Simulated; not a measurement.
# LaTaN2O (C2/m): cost and accuracy of phonon frequencies, part 2 of 3

Which level is worth its cost for the vibrations of LaTaN2O (C2/m)?

DFT PBEsol, scalar-relativistic, plane waves, PAW (the session's first sound run).

So far. Step 3 (Relaxing to small forces for the phonons): The largest force component left is 0.44 meV/Å and the pressure is 0.000 GPa, within the tolerances set. The cell now holds 12.91 Å³/atom. Within 0.01 Å the structure now has space group Fmmm, not the C2/m of the start.

## 4. Phonons at this level, level PBEsol, PAW

Phonons at the base level, against which the other rungs are read.

File input.yaml:

```yaml
crystal:
  lattice:
    - [3.9259725856, -3.9865059184, -0.0121416359]
    - [3.9259725856, 3.9865059184, -0.0121416359]
    - [-3.9132129381, 0.0, 4.1353981876]
  atoms:
    - { symbol: La, position: [0.2537042382, 0.2537042382, 0.5074087257] }
    - { symbol: La, position: [0.7462957618, 0.7462957618, 0.4925912743] }
    - { symbol: Ta, position: [0.0, 0.5, 0.0] }
    - { symbol: Ta, position: [0.5, 0.0, 0.0] }
    - { symbol: "N", position: [0.2499914136, 0.7500085864, 0.5] }
    - { symbol: "N", position: [0.3135996998, 0.3135996998, 1.0737e-05] }
    - { symbol: "N", position: [0.7500085864, 0.2499914136, 0.5] }
    - { symbol: "N", position: [0.6864003002, 0.6864003002, 0.999989263] }
    - { symbol: O, position: [0.8143576731, 0.1856423269, 0.0] }
    - { symbol: O, position: [0.1856423269, 0.8143576731, 0.0] }
kpoints:
  mp_grid: { grid: [8, 8, 8] }
hamiltonian:
  xc: pbesol
scf:
  occupations: { method: fixed }
output:
  eigenvalues: true
phonons:
  method: dfpt
  dielectric: true
  rigid_motions: translations
  raman: true
```

Command:

```console
dft run input.yaml --threads 16 --pin off --max-ram 61440MiB --backend cuda --events-out ev --progress --plain --runs-dir out
```

Numbers of over 12 decimals in the logs are rounded to 6 here.

The program printed:

```text
Warning: at least one further symmetry operation maps every atom of the structure, as the run holds it, onto an atom to within 2.63e-5 (fractional), and is not used: no operation is sought that the atoms, as the run holds them, miss by more than 2.00e-5, twice crystal.symmetry.tolerance (1.0e-5). The run uses 4 unitary operations. The run imposes no operation that its atoms and lattice do not hold. Figures that only  [...]
[...]
GPU FFT provider: cuFFT
GPU libraries: cuBLAS 13.8.1, cuFFT 12.4.0, cuSOLVER 12.3.2
[...]
Crystal: 10 atoms, lattice volume = 129.067 Å³
Basis set: ecut = 420 eV, 2549 PW (Γ), exchange–correlation on 80×80×80 points (8 copies of the dense FFT grid, shifted against one another)
Bands: 50, of which v1, the nominal top of the filled ones, is band 40 counted from 1 (39 counted from 0)
Symmetry: 4 space group operations
k-points: 260 of 512 (irreducible under 1 space group operation, time reversal used)
[...]
GPU buffer pool allocated for 64000 grid points (all kernels)
[...]
SCF iter   1: F=—  HF=-34586.516639 eV  |F-HF|=—  |Δ(HF+E_count)|=         —  Δρ=1.41e-2  dr2=2.31e-1  ethr=1.77e-3  ⟨swp⟩=3.9  Hψ=43819  notcnv=0  defer=1913
[...]
SCF iter  11: F=-34586.465330 eV  HF=-34586.465330 eV  |F-HF|=0.00e0  |Δ(HF+E_count)|=  4.37e-11  Δρ=8.67e-8  dr2=1.09e-11  ethr=1.00e-12  ⟨swp⟩=19.1  Hψ=90980  notcnv=0
SCF 1 converged in 11 iterations: F = -34586.465330 eV  dr2 = 1.09e-11
[...]
NSCF: frozen V_eff on 1 k-points
[...]
NSCF: frozen V_eff on 150 k-points, pencils in batches of 32, up to order 200
[...]
DFPT response loops at q = (0, 0, 0) (fractional): preconditioner auto → Resta (q_TF=auto, 2.519 Å⁻¹)  ε∞=9.9 (no band partly filled); β = 1.00, the filter's whole step (`scf.mixing.beta` (0.50) is not read by the response loops at its default; to damp them type it under 1.00, their step now; it binds the ground state too); Anderson in place of MSR1; while a model of the screening serves, it and β = 1 on shorter waves in the place of filter and β
[...]
DFPT response loops at Γ: preconditioner auto → Resta (q_TF=auto, 2.519 Å⁻¹)  ε∞=9.9 (no band partly filled); β = 1.00, the filter's whole step (`scf.mixing.beta` (0.50) is not read by the response loops at its default; to damp them type it under 1.00, their step now; it binds the ground state too); Broyden in place of MSR1
── the response to a field inside a basis, on 10×10×12 k-points: an SCF that follows is theirs, and a resumed run solves both again ──
[...]
GPU FFT provider: cuFFT
GPU libraries: cuBLAS 13.8.1, cuFFT 12.4.0, cuSOLVER 12.3.2
[...]
Bands: 41, of which v1, the nominal top of the filled ones, is band 40 counted from 1 (39 counted from 0)
k-points: 330
[...]
GPU buffer pool allocated for 64000 grid points (all kernels)
GPU transforms: band sums: pruned to the plane-wave sphere, on 40×40×40
Eigensolver: Dense (330 Hₖ)
SCF iter   1: F=—  HF=-34586.343087 eV  |F-HF|=—  |Δ(HF+E_count)|=         —  Δρ=4.62e-4  dr2=8.25e-5  ethr=1.00e-1
[...]
SCF iter   8: F=-34586.343140 eV  HF=-34586.343140 eV  |F-HF|=7.28e-12  |Δ(HF+E_count)|=  3.64e-11  Δρ=1.32e-7  dr2=2.34e-11  ethr=1.00e-12
SCF 1 converged in 8 iterations: F = -34586.343140 eV  dr2 = 2.34e-11
[...]
WARN: field response: ε∞ stands inside a basis, on 10×10×12 points; the force constants stand on the 8×8×8 k-mesh, whose period is 12.43 times the interband length at k = (-0.5000, -0.5000, -0.5000), direct gap 0.833 eV, under 14: take them and everything formed from them as unconverged, and compare with a denser kpoints.mp_grid
SCF converged after 11 iterations
Free energy (F): -34586.465330 eV
[...]
Internal energy: -34586.465330 eV  (E = F + TS)
E sigma→0 (E₀):  -34586.465330 eV
Fermi energy:    14.080867 eV
[...]
--- Band table (eV; the first three rows and the last of 260) ---
  k-point 0: bands = [... 36 lower, 13.2052, 13.5379, 13.5721, 14.0809, 14.8669, 15.0449, 15.1228, 15.8389, ... 6 higher]
  k-point 1: bands = [... 36 lower, 13.2840, 13.4453, 13.4749, 13.6791, 15.0671, 15.2583, 15.3399, 15.9894, ... 6 higher]
  k-point 2: bands = [... 36 lower, 12.7062, 12.9237, 13.2456, 13.6760, 15.1234, 16.0016, 16.0880, 16.4050, ... 6 higher]
  k-point 259: bands = [... 36 lower, 11.7703, 13.8234, 13.8726, 13.9358, 14.7689, 16.6134, 16.7597, 17.1905, ... 6 higher]
--- Phonons (Γ-DFPT): 15 representative perturbations + reference (Σ response iterations 75) ---
  k mesh reduced under 1 symmetry operation, with k and −k counted as one. Each operation leaves every solved perturbation unchanged. A smaller set is not considered because the run solves the response to a homogeneous field
  ASR residual: 6.576e-5 → 0.000e0 eV/Å²; symmetrization residual: 2.695e-10 eV/Å²
  ASR residual per site (eV/Å²): 2.50e-5 2.50e-5 1.96e-5 1.96e-5 6.58e-5 3.15e-5 6.58e-5 3.15e-5 6.02e-5 6.02e-5
  Γ frequencies (cm⁻¹): -190.08 -83.23 -64.32 -43.05 0.00 0.00 0.00 87.50 130.75 135.52 142.17 148.59 155.70 180.10 222.48 224.56 226.57 268.27 274.25 322.85 337.26 429.79 467.36 487.77 553.92 571.00 596.09 602.15 623.87 899.61
  ε∞ (high-frequency dielectric tensor):
        8.435467     0.000000     0.013575
        0.000000    14.280536     0.000000
        0.013575     0.000000    13.648711
  softest optical mode at Γ: -190.08 cm⁻¹; the repairs (sum rule, projections) moved no ω² at Γ by more than (1.13 cm⁻¹)²
  Born effective charges Z* (e; rows j = field, columns β = displacement):
    site 0:
         4.55816    0.00000   -0.00062
         0.00000    3.76749    0.00000
        -0.00066    0.00000    4.37188
    site 1:
         4.55816    0.00000   -0.00062
         0.00000    3.76749    0.00000
        -0.00066    0.00000    4.37188
    site 2:
         6.63358    0.14418    0.01188
        -1.50857   11.35424    0.00232
         0.01141   -0.00065   10.74461
    site 3:
         6.63358   -0.14418    0.01188
         1.50857   11.35424   -0.00232
         0.01141    0.00065   10.74461
    site 4:
        -3.00438   -0.00000   -0.01441
        -0.00000   -4.18884   -0.00000
        -0.01552   -0.00000   -7.86823
    site 5:
        -2.84665    0.00000   -0.00384
        -0.00000   -8.46477   -0.00000
        -0.00292   -0.00000   -4.20396
    site 6:
        -3.00438   -0.00000   -0.01441
        -0.00000   -4.18884   -0.00000
        -0.01552   -0.00000   -7.86823
[...]
135.52      1             8.0811                 0.0000               —
        142.17      1             0.0000               480.9656           0.228
        148.59      1             0.0000                70.3725           0.750
        155.70      1             0.0000                29.7161           0.749
        180.10      1            85.8993                 0.0000               —
        222.48      1             0.1993                 0.0000               —
        224.56      1             3.0703                 0.0000               —
        226.57      1             0.0000                 0.0000               —
        268.27      1            34.5827                 0.0000               —
        274.25      1             7.1572                 0.0000               —
        322.85      1             0.0000              1399.5316           0.013
        337.26      1             7.6359                 0.0000               —
        429.79      1             0.0000               513.7655           0.750
        467.36      1             0.0000               554.6666           0.525
        487.77      1             0.0000                11.8171           0.685
        553.92      1            65.8105                 0.0000               —
        571.00      1            25.6617                 0.0000               —
        596.09      1            55.6429                 0.0000               —
        602.15      1             0.0000              1156.1861           0.750
        623.87      1             0.0000              1066.4235           0.750
        899.61      1             0.0000                 2.5335           0.750
  optical modes at Γ + LO–TO along q̂ = [1.0000, 0.0000, 0.0000]:
      ω (cm⁻¹)  modes    IR ((D/Å)²/amu)  static Raman (Å⁴/amu)  depolarisation
       -190.08      1           268.3608                 0.0000               —
        -64.32      1           175.4973                 0.0000               —
        -43.05      1             0.0000               878.2334           0.750
         87.50      1             0.0000                28.8003           0.750
        124.16      1             0.2332                 0.0000               —
        130.75      1             5.1752                 0.0000               —
        142.17      1             0.0000               480.9656           0.228
        148.59      1             0.0000                70.3725           0.750
        155.70      1             0.0000                29.7161           0.749
        180.10      1            85.8909                 0.0000               —
        213.83      1             2.4386                 0.0000               —
        223.67      1             0.3224                 0.0000               —
        224.56      1             3.0703                 0.0000               —
        226.57      1             0.0000                 0.0000               —
        274.25      1             7.1572                 0.0000               —
        322.85      1             0.0000              1399.5316           0.013
        337.26      1             7.6357                 0.0000               —
        429.79      1             0.0000               513.7655           0.750
        452.53      1            44.0416                 0.0000               —
        467.36      1             0.0000               554.6666           0.525
        487.77      1             0.0000                11.8171           0.685
        553.92      1            65.8105                 0.0000               —
        596.08      1            55.6419                 0.0000               —
        602.15      1             0.0000              1156.1861           0.750
        623.87      1             0.0000              1066.4235           0.750
        670.98      1           109.7928                 0.0000               —
        899.61      1             0.0000                 2.5335           0.750
  optical modes at Γ + LO–TO along q̂ = [0.0000, 1.0000, 0.0000]:
      ω (cm⁻¹)  modes    IR ((D/Å)²/amu)  static Raman (Å⁴/amu)  depolarisation
        -83.23      1            88.2927                 0.0000               —
        -64.32      1           175.4987                 0.0000               —
        -43.05      1             0.0000               878.2334           0.750
         87.50      1             0.0000                28.8003           0.750
        125.54      1             0.2487                 0.0000               —
        135.52      1             8.0811                 0.0000               —
        142.17      1             0.0000               480.9656           0.228
        148.59      1             0.0000                70.3725           0.750
        155.70      1             0.0000                29.7161           0.749
        180.10      1            85.8993                 0.0000               —
        220.99      1             0.5891                 0.0000               —
        222.48      1             0.1993                 0.0000               —
        226.57      1             0.0000                 0.0000               —
        266.05      1             1.8763                 0.0000               —
        268.27      1            34.5827                 0.0000               —
        322.85      1             0.0000              1399.5316           0.013
[...]
429.79      1             0.0000               513.7655           0.750
        467.36      1             0.0000               554.6666           0.525
        487.77      1             0.0000                11.8171           0.685
[...]
602.15      1             0.0000              1156.1861           0.750
        623.87      1             0.0000              1066.4235           0.750
[...]
899.61      1             0.0000                 2.5335           0.750
  optical modes at Γ + LO–TO along q̂ = [0.0000, 0.0000, 1.0000]:
      ω (cm⁻¹)  modes    IR ((D/Å)²/amu)  static Raman (Å⁴/amu)  depolarisation
[...]
-43.05      1             0.0000               878.2334           0.750
         87.50      1             0.0000                28.8003           0.750
[...]
135.52      1             8.0793                 0.0000               —
        138.38      1             0.8426                 0.0000               —
        142.17      1             0.0000               480.9656           0.228
        148.59      1             0.0000                70.3725           0.750
        155.70      1             0.0000                29.7161           0.749
        222.48      1             0.1993                 0.0000               —
        224.56      1             3.0703                 0.0000               —
        226.57      1             0.0000                 0.0000               —
        268.27      1            34.5828                 0.0000               —
        274.25      1             7.1572                 0.0000               —
        322.85      1             0.0000              1399.5316           0.013
        330.20      1             1.8283                 0.0000               —
        429.79      1             0.0000               513.7655           0.750
        467.36      1             0.0000               554.6666           0.525
        477.40      1            71.6487                 0.0000               —
        487.77      1             0.0000                11.8171           0.685
        553.92      1            65.8105                 0.0000               —
        571.00      1            25.6618                 0.0000               —
        602.15      1             0.0000              1156.1861           0.750
        623.87      1             0.0000              1066.4235           0.750
        731.01      1           250.3586                 0.0000               —
        899.61      1             0.0000                 2.5335           0.750
```

Wall time 86 s (1 × NVIDIA GB200 with 16 threads of Arm Neoverse V2, shared host); peak memory 10 GiB; 12 min of CPU time.

This step gave:

```yaml
sum_rule_residual_before_enforcement: 6.58e-5 eV/Å²
miss_of_the_charge_sum_rule: 0.02246 e
estimated_error_of_the_dielectric_tensor: 0.07080
estimated_error_of_the_born_charges: 0.05828 e
point_group: 2/m
highest_optical_mode_at_the_zone_centre_no_lo_to_term: 899.6 cm⁻¹
lowest_optical_zone_centre_mode: -190.1 cm⁻¹
mean_high_frequency_dielectric_constant: 12.12
largest_born_charge_third_of_the_trace: 9.577 e
top_of_the_zone_centre_spectrum_with_the_field: 899.6 cm⁻¹
```

Without the LO-TO term. Patterns of degenerate modes are one choice out of their space. The modes at Γ (shares of kinetic energy by element, %) (negative means imaginary):

```tsv
mode	frequency (cm⁻¹)	symmetry	La %	Ta %	N %	O %
1	-190.1	Au	0	21	71	9
2	-83.2	Bu	20	3	66	10
3	-64.3	Bu	11	40	33	15
4	-43.0	Bg	22	0	45	33
5	0.0	acoustic	38	50	8	4
6	0.0	acoustic	38	50	8	4
7	0.0	acoustic	38	50	8	4
8	87.5	Ag	55	0	45	0
9	130.8	Au	61	32	6	1
10	135.5	Bu	35	59	5	0
11	142.2	Ag	100	0	0	0
12	148.6	Bg	77	0	9	13
13	155.7	Ag	45	0	55	0
14	180.1	Bu	50	10	20	20
15	222.5	Bu	6	63	31	0
16	224.6	Au	1	86	8	6
17	226.6	Au	0	100	0	0
18	268.3	Bu	0	25	70	5
19	274.2	Au	0	12	19	69
20	322.9	Ag	0	0	23	77
21	337.3	Bu	0	0	47	52
22	429.8	Bg	1	0	46	54
23	467.4	Ag	0	0	77	23
24	487.8	Ag	0	0	100	0
25	553.9	Au	0	0	89	11
26	571.0	Bu	0	1	20	80
27	596.1	Bu	0	0	92	8
28	602.1	Bg	0	0	85	15
29	623.9	Bg	0	0	32	68
30	899.6	Bg	0	0	83	17
```

Displacements in mode 1 (-190.1 cm⁻¹), the largest set to 1:
```
La1  0.00  0.00  0.00
La2  0.00  0.00  0.00
Ta3  0.08 -0.16  0.00
Ta4 -0.08 -0.16  0.00
N5   0.00  1.00  0.00
N6   0.00  0.70  0.00
N7   0.00  1.00  0.00
N8   0.00  0.70  0.00
O9   0.00  0.40  0.00
O10  0.00  0.40  0.00
```

Displacements in mode 2 (-83.2 cm⁻¹), the largest set to 1:
```
La1 -0.18  0.00  0.00
La2 -0.18  0.00  0.00
Ta3  0.01 -0.06  0.00
Ta4  0.01  0.06  0.00
N5   1.00  0.00  0.00
N6   0.27  0.00  0.00
N7   1.00  0.00  0.00
N8   0.27  0.00  0.00
O9   0.38  0.00  0.00
O10  0.38  0.00  0.00
```

Optical modes at the zone centre, without and with the macroscopic field of the longitudinal modes; each column is sorted by frequency, so a row need not hold one and the same mode. Modes with and without the field, by row:

```tsv
rank among optical modes	no field (cm⁻¹)	q along (1, 0, 0) (cm⁻¹)	q along (0, 1, 0) (cm⁻¹)	q along (0, 0, 1) (cm⁻¹)
1	-190.1	-190.1	-83.2	-190.1
2	-83.2	-64.3	-64.3	-83.2
3	-64.3	-43	-43	-43
4	-43	87.5	87.5	87.5
5	87.5	124.2	125.5	130.8
6	130.8	130.8	135.5	135.5
7	135.5	142.2	142.2	138.4
8	142.2	148.6	148.6	142.2
9	148.6	155.7	155.7	148.6
10	155.7	180.1	180.1	155.7
11	180.1	213.8	221	222.5
12	222.5	223.7	222.5	224.6
13	224.6	224.6	226.6	226.6
14	226.6	226.6	266.1	268.3
15	268.3	274.2	268.3	274.2
16	274.2	322.9	322.9	322.9
17	322.9	337.3	337.3	330.2
18	337.3	429.8	422.4	429.8
19	429.8	452.5	429.8	467.4
20	467.4	467.4	467.4	477.4
21	487.8	487.8	487.8	487.8
22	553.9	553.9	571	553.9
23	571	596.1	596.1	571
24	596.1	602.1	602.1	602.1
25	602.1	623.9	623.9	623.9
26	623.9	671	710.1	731
27	899.6	899.6	899.6	899.6
```

High-frequency dielectric tensor:

```
 8.44  0.00  0.01
 0.00 14.28  0.00
 0.01  0.00 13.65
```

Born charge (rows field, columns displacement) (e), principal values of the symmetric part by kind of site:

```tsv
atom	atoms with these values	low	middle	high	mean
La1	2	3.77	4.37	4.56	4.23
Ta3	2	6.54	10.74	11.45	9.58
N5	2	-7.87	-4.19	-3.00	-5.02
N6	2	-8.46	-4.20	-2.85	-5.17
O9	2	-5.34	-3.04	-2.47	-3.62
```

In full for N6:

```
-2.85  0.00  0.00
 0.00 -8.46  0.00
 0.00  0.00 -4.20
```

Transverse modes; imaginary modes are left out. Infrared lines, with heights relative to the strongest:

```tsv
position (cm⁻¹)	label	relative intensity
88	Ag	0.0
131	Au	6.0
136	Bu	9.4
142	Ag	0.0
149	Bg	0.0
156	Ag	0.0
180	Bu	100
222	Bu	0.2
225	Au	3.6
227	Au	0.0
268	Bu	40
274	Au	8.3
323	Ag	0.0
337	Bu	8.9
430	Bg	0.0
467	Ag	0.0
488	Ag	0.0
554	Au	77
571	Bu	30
596	Bu	65
602	Bg	0.0
624	Bg	0.0
900	Bg	0.0
```

Activity x (w_L - w)^4 (n + 1)/w, 532 nm, 300 K; imaginary modes are left out; the tensors are static ones, while 532 nm light lies above the computed direct gap, where resonance would change the heights; modes without the macroscopic field alone. Raman lines, with heights relative to the strongest:

```tsv
position (cm⁻¹)	label	relative intensity
88	Ag	14
131	Au	0.0
136	Bu	0.0
142	Ag	100
149	Bg	14
156	Ag	5.3
180	Bu	0.0
222	Bu	0.0
225	Au	0.0
227	Au	0.0
268	Bu	0.0
274	Au	0.0
323	Ag	77
337	Bu	0.0
430	Bg	19
467	Ag	18
488	Ag	0.4
554	Au	0.0
571	Bu	0.0
596	Bu	0.0
602	Bg	27
624	Bg	24
900	Bg	0.0
```

Acoustic zeros apart, the lowest mode solved is imaginary, 190.1i cm⁻¹, so the energy falls along it.

The log warns of the k mesh: “the force constants stand on the 8×8×8 k-mesh, whose period is 12.43 times the interband length at k = (-0.5000, -0.5000, -0.5000), direct gap 0.833 eV, under 14: take them and everything formed from them as unconverged”.

(Continued in part 3 of 3.)

[Logs are printed without paths, hosts, clocks, repeated set-up lines and the standing remarks that a program may print on its own settings, such as how far it seeks lower states.]

[Hosts, paths, dates, database ids (printed as entryN), source tags and the programs' standing remarks are cut or masked in the printed files.]
